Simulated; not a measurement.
# How TlBr absorbs and reflects light, part 2 of 2

What colour and refractive index does TlBr have at this level of theory?

DFT, PBE, plane-wave PAW, default files, scalar-relativistic, independent-particle optical response without local fields.

So far, electronic dielectric constant ε∞, mean over x, y and z (by symmetry where fewer were run): step 3 (spectrum) 6.59.

## 4. Static response with local fields

A static field by perturbation theory: the induced potential is included, and the Born charges come with it.

This step: DFT, PBE, plane-wave PAW, default files, scalar-relativistic, static field response by perturbation theory with local fields.

input.yaml reads:

```yaml
crystal:
  lattice:
    - [3.98, 0.0, 0.0]
    - [0.0, 3.98, 0.0]
    - [0.0, 0.0, 3.98]
  atoms:
    - { symbol: Tl, position: [0.0, 0.0, 0.0] }
    - { symbol: Br, position: [0.5, 0.5, 0.5] }
kpoints:
  mp_grid: { grid: [6, 6, 6] }
scf:
  occupations: { method: fixed }
hamiltonian:
  xc: pbe
  pseudopotentials: { kind: paw }
dielectric: {}
```

On the command line:

```sh
$ dft run input.yaml --threads 4 --pin off --max-ram 8192MiB --backend cpu --events-out ev --progress --plain --runs-dir out
```

Numbers of over 12 decimals in the logs are rounded to 6 here.

Output:

```text
[...]
Crystal: 2 atoms, lattice volume = 63.045 Å³
Basis set: ecut = 420 eV, 1237 PW (Γ), exchange–correlation on 54×54×54 points (8 copies of the dense FFT grid, shifted against one another)
Bands: 14, of which v1, the nominal top of the filled ones, is band 10 counted from 1 (9 counted from 0)
Symmetry: 48 space group operations
k-points: 40 of 216 (irreducible under 8 space group operations, time reversal used)
[...]
SCF iter   1: F=—  HF=-14228.994395 eV  |F-HF|=—  |Δ(HF+E_count)|=         —  Δρ=5.85e-4  dr2=3.55e-4  ethr=1.77e-3  ⟨swp⟩=4.8  Hψ=2560  notcnv=0  defer=69
[...]
SCF iter  12: F=-14228.993410 eV  HF=-14228.993410 eV  |F-HF|=1.82e-12  |Δ(HF+E_count)|=  1.42e-10  Δρ=8.24e-8  dr2=3.59e-12  ethr=1.00e-12  ⟨swp⟩=1.0  Hψ=1429  notcnv=0
SCF 1 converged in 12 iterations: F = -14228.993410 eV  dr2 = 3.59e-12
[...]
DFPT response loops at Γ: preconditioner auto → none (the input reference at scf.mixing.eps_inf says where Resta's filter doesn't serve); β = 0.50; Broyden in place of MSR1
── the response to a field inside a basis, on 6×6×6 k-points: an SCF that follows is theirs, and a resumed run solves both again ──
Bands: 11, of which v1, the nominal top of the filled ones, is band 10 counted from 1 (9 counted from 0)
k-points: 10 of 216
[...]
Eigensolver: Dense (10 Hₖ)
SCF iter   1: F=—  HF=-14228.992996 eV  |F-HF|=—  |Δ(HF+E_count)|=         —  Δρ=6.32e-5  dr2=2.14e-6  ethr=1.00e-1
[...]
SCF iter   3: F=-14228.992998 eV  HF=-14228.992998 eV  |F-HF|=1.34e-8  |Δ(HF+E_count)|=   7.36e-7  Δρ=5.24e-6  dr2=1.37e-8  ethr=2.30e-9
SCF 1 converged in 3 iterations: F = -14228.992998 eV  dr2 = 1.37e-8
[...]
SCF converged after 12 iterations
Free energy (F): -14228.993410 eV
[...]
Internal energy: -14228.993410 eV  (E = F + TS)
E sigma→0 (E₀):  -14228.993410 eV
Fermi energy:    5.156059 eV
[...]
--- Band table (eV; the first three rows and the last of 40) ---
  k-point 0: bands = [... 6 lower, 0.5102, 3.8474, 3.8474, 3.8474, 12.1629, 12.1629, 12.3811, 12.3811]
  k-point 1: bands = [... 6 lower, 0.2798, 3.9622, 3.9622, 4.0070, 10.3598, 12.0084, 12.0084, 12.3344]
  k-point 2: bands = [... 6 lower, -0.1657, 4.2110, 4.2110, 4.5622, 8.1994, 11.2779, 11.2779, 12.7958]
  k-point 39: bands = [... 6 lower, 2.4094, 3.2302, 3.2302, 3.2302, 7.2951, 7.2951, 7.2951, 17.9626]
--- Dielectric response (ions clamped): 3 representative field directions + reference, inside a basis on a mesh of 216 k-points (Σ response iterations 15) ---
  ε∞ (high-frequency dielectric tensor):
        6.036935     0.000000     0.000000
        0.000000     6.036935     0.000000
        0.000000     0.000000     6.036935
  Born effective charges Z* (e; rows j = field, columns β = displacement):
    site 0:
         2.10834    0.00000    0.00000
        -0.00000    2.10834    0.00000
         0.00000    0.00000    2.10834
    site 1:
        -2.10834   -0.00000    0.00000
         0.00000   -2.10834    0.00000
         0.00000    0.00000   -2.10834
  Z* charge neutrality: 5.021e-3 e pre-enforcement
  solved inside a basis spanned on kpoints, on 6×6×6 k-points, its susceptibility summed on 10×10×10: ε∞ is read to err by 2.3e-2, Z* by 1.9e-2 e (field_mesh: kpoints solves on kpoints); Z* is corrected for what the basis lacks
```

Run time: 6.6 s. Hardware: 4 threads of Arm Neoverse V1, shared host; peak memory 0.42 GiB; 23 s of CPU time.

Numbers from this step:

* electronic dielectric constant ε∞, mean over x, y and z (by symmetry where fewer were run): 6.037

ε∞ with local fields:

```
6.04 0.00 0.00
0.00 6.04 0.00
0.00 0.00 6.04
```

Diagonal elements. Born, by row:

```tsv
atom	Z*xx (e)	Z*yy (e)	Z*zz (e)
Tl1	2.108	2.108	2.108
Br2	-2.108	-2.108	-2.108
```

Mean Born charges are Tl +2.11 and Br -2.11, against formal valences of +1 and -1. That of Tl exceeds its valence by 111 %, the mark of charge moving along hybridised bonds as the atoms shift.

## 5. Results

```
gap on the path                                                                                                                                     : 1.86 eV
least direct gap on the path                                                                                                                        : 1.86 eV
electronic dielectric constant ε∞, mean over x, y and z (by symmetry where fewer were run) (independent particles)                                  : 6.59
absorption onset, first axis (α over 10⁴ cm⁻¹, or the direct gap if that lies higher)                                                               : 1.90 eV
main peak of Im epsilon, first axis                                                                                                                 : 4.82 eV
centre of weight of the strongest loss peak in the window, first axis                                                                               : 17.9 eV
photocurrent from vertical transitions in a film 500 nm thick on a perfect mirror (two passes), AM1.5G, no front reflection, all carriers collected : 16.4 mA/cm²
electronic dielectric constant ε∞, mean over x, y and z (by symmetry where fewer were run) (static response with local fields)                      : 6.04
```

In words: At this level (PBE, independent particles) TlBr has ε∞ = 6.59 (6.04 with local fields) and n = 2.60 at 1550 nm; absorption sets in near 1.9 eV, and Im ε peaks at 4.8 eV. The gap on the path is direct, 1.86 eV. The absorption coefficient passes 10⁴ cm⁻¹ at 1.90 eV, inside the visible range. The strongest loss structure up to 20 eV has its centre of weight at 17.9 eV; a free-electron gas of the 18.5 electrons in the f-sum would put its plasmon at 20.1 eV. Distinct maxima of Im ε, read by a parabola through the highest points, lie at 4.82 eV (14), 9.48 eV (3.4) and 13.51 eV (2.1). The f-sum over the summed bands holds 18.5 of the cell's 20 electrons outside the frozen cores, 2 of which lie in bands more than 12 eV below the Fermi level, whose transitions come at higher energies. Up to 20 eV the strength has a mean oscillator energy of 6.6 eV, well above the main peak, so higher transitions carry much of it. Through 1 µm of it, D65 light comes out orange, dark (x = 0.591, y = 0.395; 4 % transmitted). A larger true gap would move the edge to shorter wavelengths and change the colour. With local fields and the functional's kernel the static response is 6.04 against 6.59 for independent particles (-8 %). In the base spectrum excitons and phonon-assisted transitions are missing, and so are local fields; PBE gaps are as a rule too small, which pulls the onset down and ε∞ up, while the missing spin-orbit coupling works the other way with such heavy atoms. In the base run ε includes the program's bounded estimate of what the bands above those summed add. Spin-orbit coupling is left out although heavy atoms are present.

[Logs are printed without paths, hosts, clocks, repeated set-up lines and the standing remarks that a program may print on its own settings, such as how far it seeks lower states.]

[Hosts, paths, dates, database ids (printed as entryN), source tags and the programs' standing remarks are cut or masked in the printed files.]
